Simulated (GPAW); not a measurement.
# GeSe: G0W0 with GPAW, start to end, part 2 of 2

Aim: the G0W0 gap of GeSe on LDA, step by step.

GPAW 26.7.0; LDA and many-body steps on it, plane waves. Known limits of the many-body steps: not at the basis limit; no spin-orbit coupling.

So far. Step 3 (Bands along the symmetry lines): The gap is 1.098 eV, as in the run before at this level. Step 4 (Empty states on the mesh, 6×4×1 mesh, 253 bands): On this mesh the gap is 1.104 eV.

The database entry behind the starting cell differs from later determinations by our own check (about 0.3 % short), so it need not match the best structure at ambient conditions.

## (5) Screening and self-energy, 6×4×1 mesh, 113 bands, screening to 36 eV

Now the one-shot GW correction: screening in the RPA, then the self-energy of the levels asked for.

This step: G0W0 on LDA, plane waves, PAW.

Input file run.py:

```python
import json
import numpy as np
from gpaw.mpi import world
from gpaw.response.g0w0 import G0W0

gw = G0W0('full.gpw',
    filename='gw',
    kpts=[0],
    bands=(8, 12),
    ecut=36,
    nbands=113,
    truncation='2D',
    integrate_gamma='sphere',
    q0_correction=True,
    frequencies={'type': 'nonlinear', 'domega0': 0.15, 'omega2': 15.0},
    eta=0.1,
    nblocksmax=True)
gw.calculate()
res = {mode: {k: v for k, v in r.items() if k != 'sigma_eskwn'}
       for mode, r in gw.all_results.items()}

if world.rank == 0:
    with open('result.json', 'w') as f:
        json.dump(res, f, default=lambda x: x.tolist())
```

Launch:

```sh
$ mpirun -n 4 gpaw python run.py
```

Numbers of over 12 decimals in the logs are rounded to 6 here.

Log:

```text
Using integrator: PointIntegrator
NonLinearFrequencyDescriptor(from 0.000 to 49.146 eV, 140 points)
Nonperiodic BCs:  [False False  True]
Using integrator: PointIntegrator
NonLinearFrequencyDescriptor(from 0.000 to 49.146 eV, 140 points)
Nonperiodic BCs:  [False False  True]
Applying analytical 2D correction to W:
    Evaluating Gamma point contribution to W on a 19x25x1 grid
  ___  _ _ _
 |   || | | |
 | | || | | |
 |__ ||_____|
 |___|

BZ k-points: Symmetries present (total): 1

  [... matrices ...]
24 k-points: 6 x 4 x 1 Monkhorst-Pack grid + [1/12,1/8,0.000000]
14 k-points in the irreducible part of the Brillouin zone
       k-points in crystal coordinates                weights
   0:     0.00000000    0.00000000    0.00000000          1/24
   1:     0.00000000    0.25000000    0.00000000          2/24
   2:     0.00000000    0.50000000    0.00000000          1/24
   3:     0.16666667   -0.25000000    0.00000000          2/24
   4:     0.16666667    0.00000000    0.00000000          2/24
   5:     0.16666667    0.25000000    0.00000000          2/24
   6:     0.16666667    0.50000000    0.00000000          2/24
   7:     0.33333333   -0.25000000    0.00000000          2/24
   8:     0.33333333    0.00000000    0.00000000          2/24
   9:     0.33333333    0.25000000    0.00000000          2/24
          ...
  13:     0.50000000    0.50000000    0.00000000          1/24

Distributing spins, k-points and bands (1 x 1 x 4) over 1 process
Number of blocks: 4

Quasi particle states:
k-points (IBZ indices): [0]
Band range: (8, 12)
  [... matrices ...]
Computational parameters:
Plane wave cut-off: 36 eV
Number of bands: 113
Coulomb cutoff: 2D
Broadening: 0.1 eV

fxc modes: GW
Kernel: RPA
Using full-frequency real axis integration
Summing all q:

Calculating screened Coulomb potential
2D Coulomb truncation
NonLinearFrequencyDescriptor(from 0.000 to 49.146 eV, 140 points)
Removing empty qpoint cache files...

Calculating chi0 body with:
    Ground state adapter containing:
    Number of spins: 1
    Number of kpoints: 24
    Number of irreducible kpoints: 14
    Number of completely occupied states: 10
    Number of partially occupied states: 10
    Occupied states memory: 5.126953125 M / cpu

    Linear response parametrization:
    q_c: [1.3877787807814457e-17, 0.0, 0.0]
    Number of frequency points: 140
    Planewave cutoff: 36.0
    Number of bands: 113
    Number of planewaves: 103
    Broadening (eta): 0.1
    comm.size: 4
    kncomm.size: 1
    blockcomm.size: 4

    Memory estimate of potentially large arrays:
        chi0_wGG: 5.665817 M / cpu
Integrating chi0 body.

Symmetries of q_c:
    Direct symmetries (Uq -> q): 1
    Indirect symmetries (TUq -> q): 1
In total 2 allowed symmetries.

  [... matrices ...]
14 groups of equivalent kpoints. 41.666667% reduction.

Integral kind: spectral function
Integrating chi0 head and wings.

Symmetries of q_c:
    Direct symmetries (Uq -> q): 1
    Indirect symmetries (TUq -> q): 1
In total 2 allowed symmetries.

  [... matrices ...]
14 groups of equivalent kpoints. 41.666667% reduction.

Integral kind: spectral function wings

Calculating chi0 body with:
    Ground state adapter containing:
    Number of spins: 1
    Number of kpoints: 24
    Number of irreducible kpoints: 14
    Number of completely occupied states: 10
    Number of partially occupied states: 10
    Occupied states memory: 5.126953125 M / cpu

[... the further q-points ...]

Results:
f:      Occupation numbers
eps:     KS-eigenvalues [eV]
vxc:     KS vxc [eV]
exx:     Exact exchange [eV]
sigma:   Self-energies [eV]
dsigma:  Self-energy derivatives
Z:       Renormalization factors
qp:      QP-energies [eV]

k-point 0 (0): (0.000, 0.000, 0.000)                GW
band       f     eps     vxc     exx   sigma  dsigma       Z      qp
                                                                   GW
   8   1.000  -2.174 -15.107 -17.018   1.996  -0.375   0.727  -2.112
   9   1.000  -0.701 -15.443 -16.883   1.587  -0.352   0.740  -0.592
  10   0.000   0.403 -10.098  -6.349  -2.560  -0.322   0.757   1.302
  11   0.000   1.972 -11.467  -7.070  -3.100  -0.332   0.751   2.945
```

It took 49 s on 4 MPI ranks of Arm Neoverse V2, shared host; peak memory 1.4 GiB.

This step gave:

```
G0W0 gap on the points computed              : 1.894 eV
least direct G0W0 gap on the computed points : 1.894 eV
Z at the valence top                         : 0.7399
Z at the conduction bottom                   : 0.7566
starting gap on the mesh                     : 1.104 eV
k of the valence top                         : 0, 0, 0
k of the conduction bottom                   : 0, 0, 0
```

The gap on the mesh goes from 1.10 eV to 1.89 eV, a correction of +0.79 eV.

Limits: finite bands, cutoff and mesh; no spin-orbit coupling. v1 is the top filled band, c1 the lowest empty one. The levels before and after the correction (eV, zero at the valence-band top of each column):

|  | conduction bottom | valence top |
| --- | --- | --- |
| Kohn-Sham | 1.10 | 0.00 |
| G0W0 | 1.89 | 0.00 |

|  | level | energy (eV) |
| --- | --- | --- |
| Kohn-Sham | Γ v2 | -1.474 |
| Kohn-Sham | Γ v1 | 0.000 |
| Kohn-Sham | Γ c1 | 1.104 |
| Kohn-Sham | Γ c2 | 2.672 |
| G0W0 | Γ v2 | -1.520 |
| G0W0 | Γ v1 | 0.000 |
| G0W0 | Γ c1 | 1.894 |
| G0W0 | Γ c2 | 3.537 |

## (6) Where the time went

Times are wall times on 4 MPI ranks of Arm Neoverse V2, shared host, good to a factor of about two.

| step | time | share | memory (GiB) |
| --- | --- | --- | --- |
| ground state | 16 s | 6 % | 0.84 |
| bands along the symmetry lines | 10 s | 4 % | 0.89 |
| empty states on the mesh | 3.2 min | 72 % | 1.4 |
| screening and self-energy | 49 s | 18 % | 1.4 |

## (7) What came out

* LDA gap: 1.10 eV, indirect (only 6 meV under the direct gap)
* G0W0 gap on the mesh: 1.89 eV
* GW settings: 6×4×1 mesh, 113 bands, screening to 36 eV, full frequency, Hilbert transform
* known limits: not at the basis limit; no spin-orbit coupling

**Reading.** G0W0 moves the gap on the mesh from 1.10 eV to 1.89 eV (+0.79 eV), with Z of 0.74 and 0.76 at the edges. Only 1 of the mesh's irreducible points was corrected, so a valley elsewhere could overtake. The dearest step here is «empty states on the mesh». Bands and cutoff are finite, so the gap is not at the basis limit. The miss can reach some tenths of an eV and take either sign; the mesh is an error of its own. These stock PAW sets were not made for GW; the filled d or f shell of Ge and Se lies in the frozen core, which bears on start and correction. In the G0W0 run levels were corrected at 1 k point alone, so a gap called «on the mesh» is the least over those, and an edge elsewhere would be missed. Mesh or cutoff lie under what a gap needs, so these runs test behaviour and cost; their gaps are not to be quoted. The many-body steps are scalar-relativistic: spin-orbit coupling is not in them.

[Paths, hosts, dates, memory and timing lines, banners, echoed tables and standing remarks are left out of the program output.]

[Logs are printed without paths, hosts, clocks, repeated set-up lines and the standing remarks that a program may print on its own settings, such as how far it seeks lower states.]

[Runs of the session that timed out or met a known fault of the program may be left out.]

[Hosts, paths, dates, database ids (printed as entryN), source tags and the programs' standing remarks are cut or masked in the printed files.]
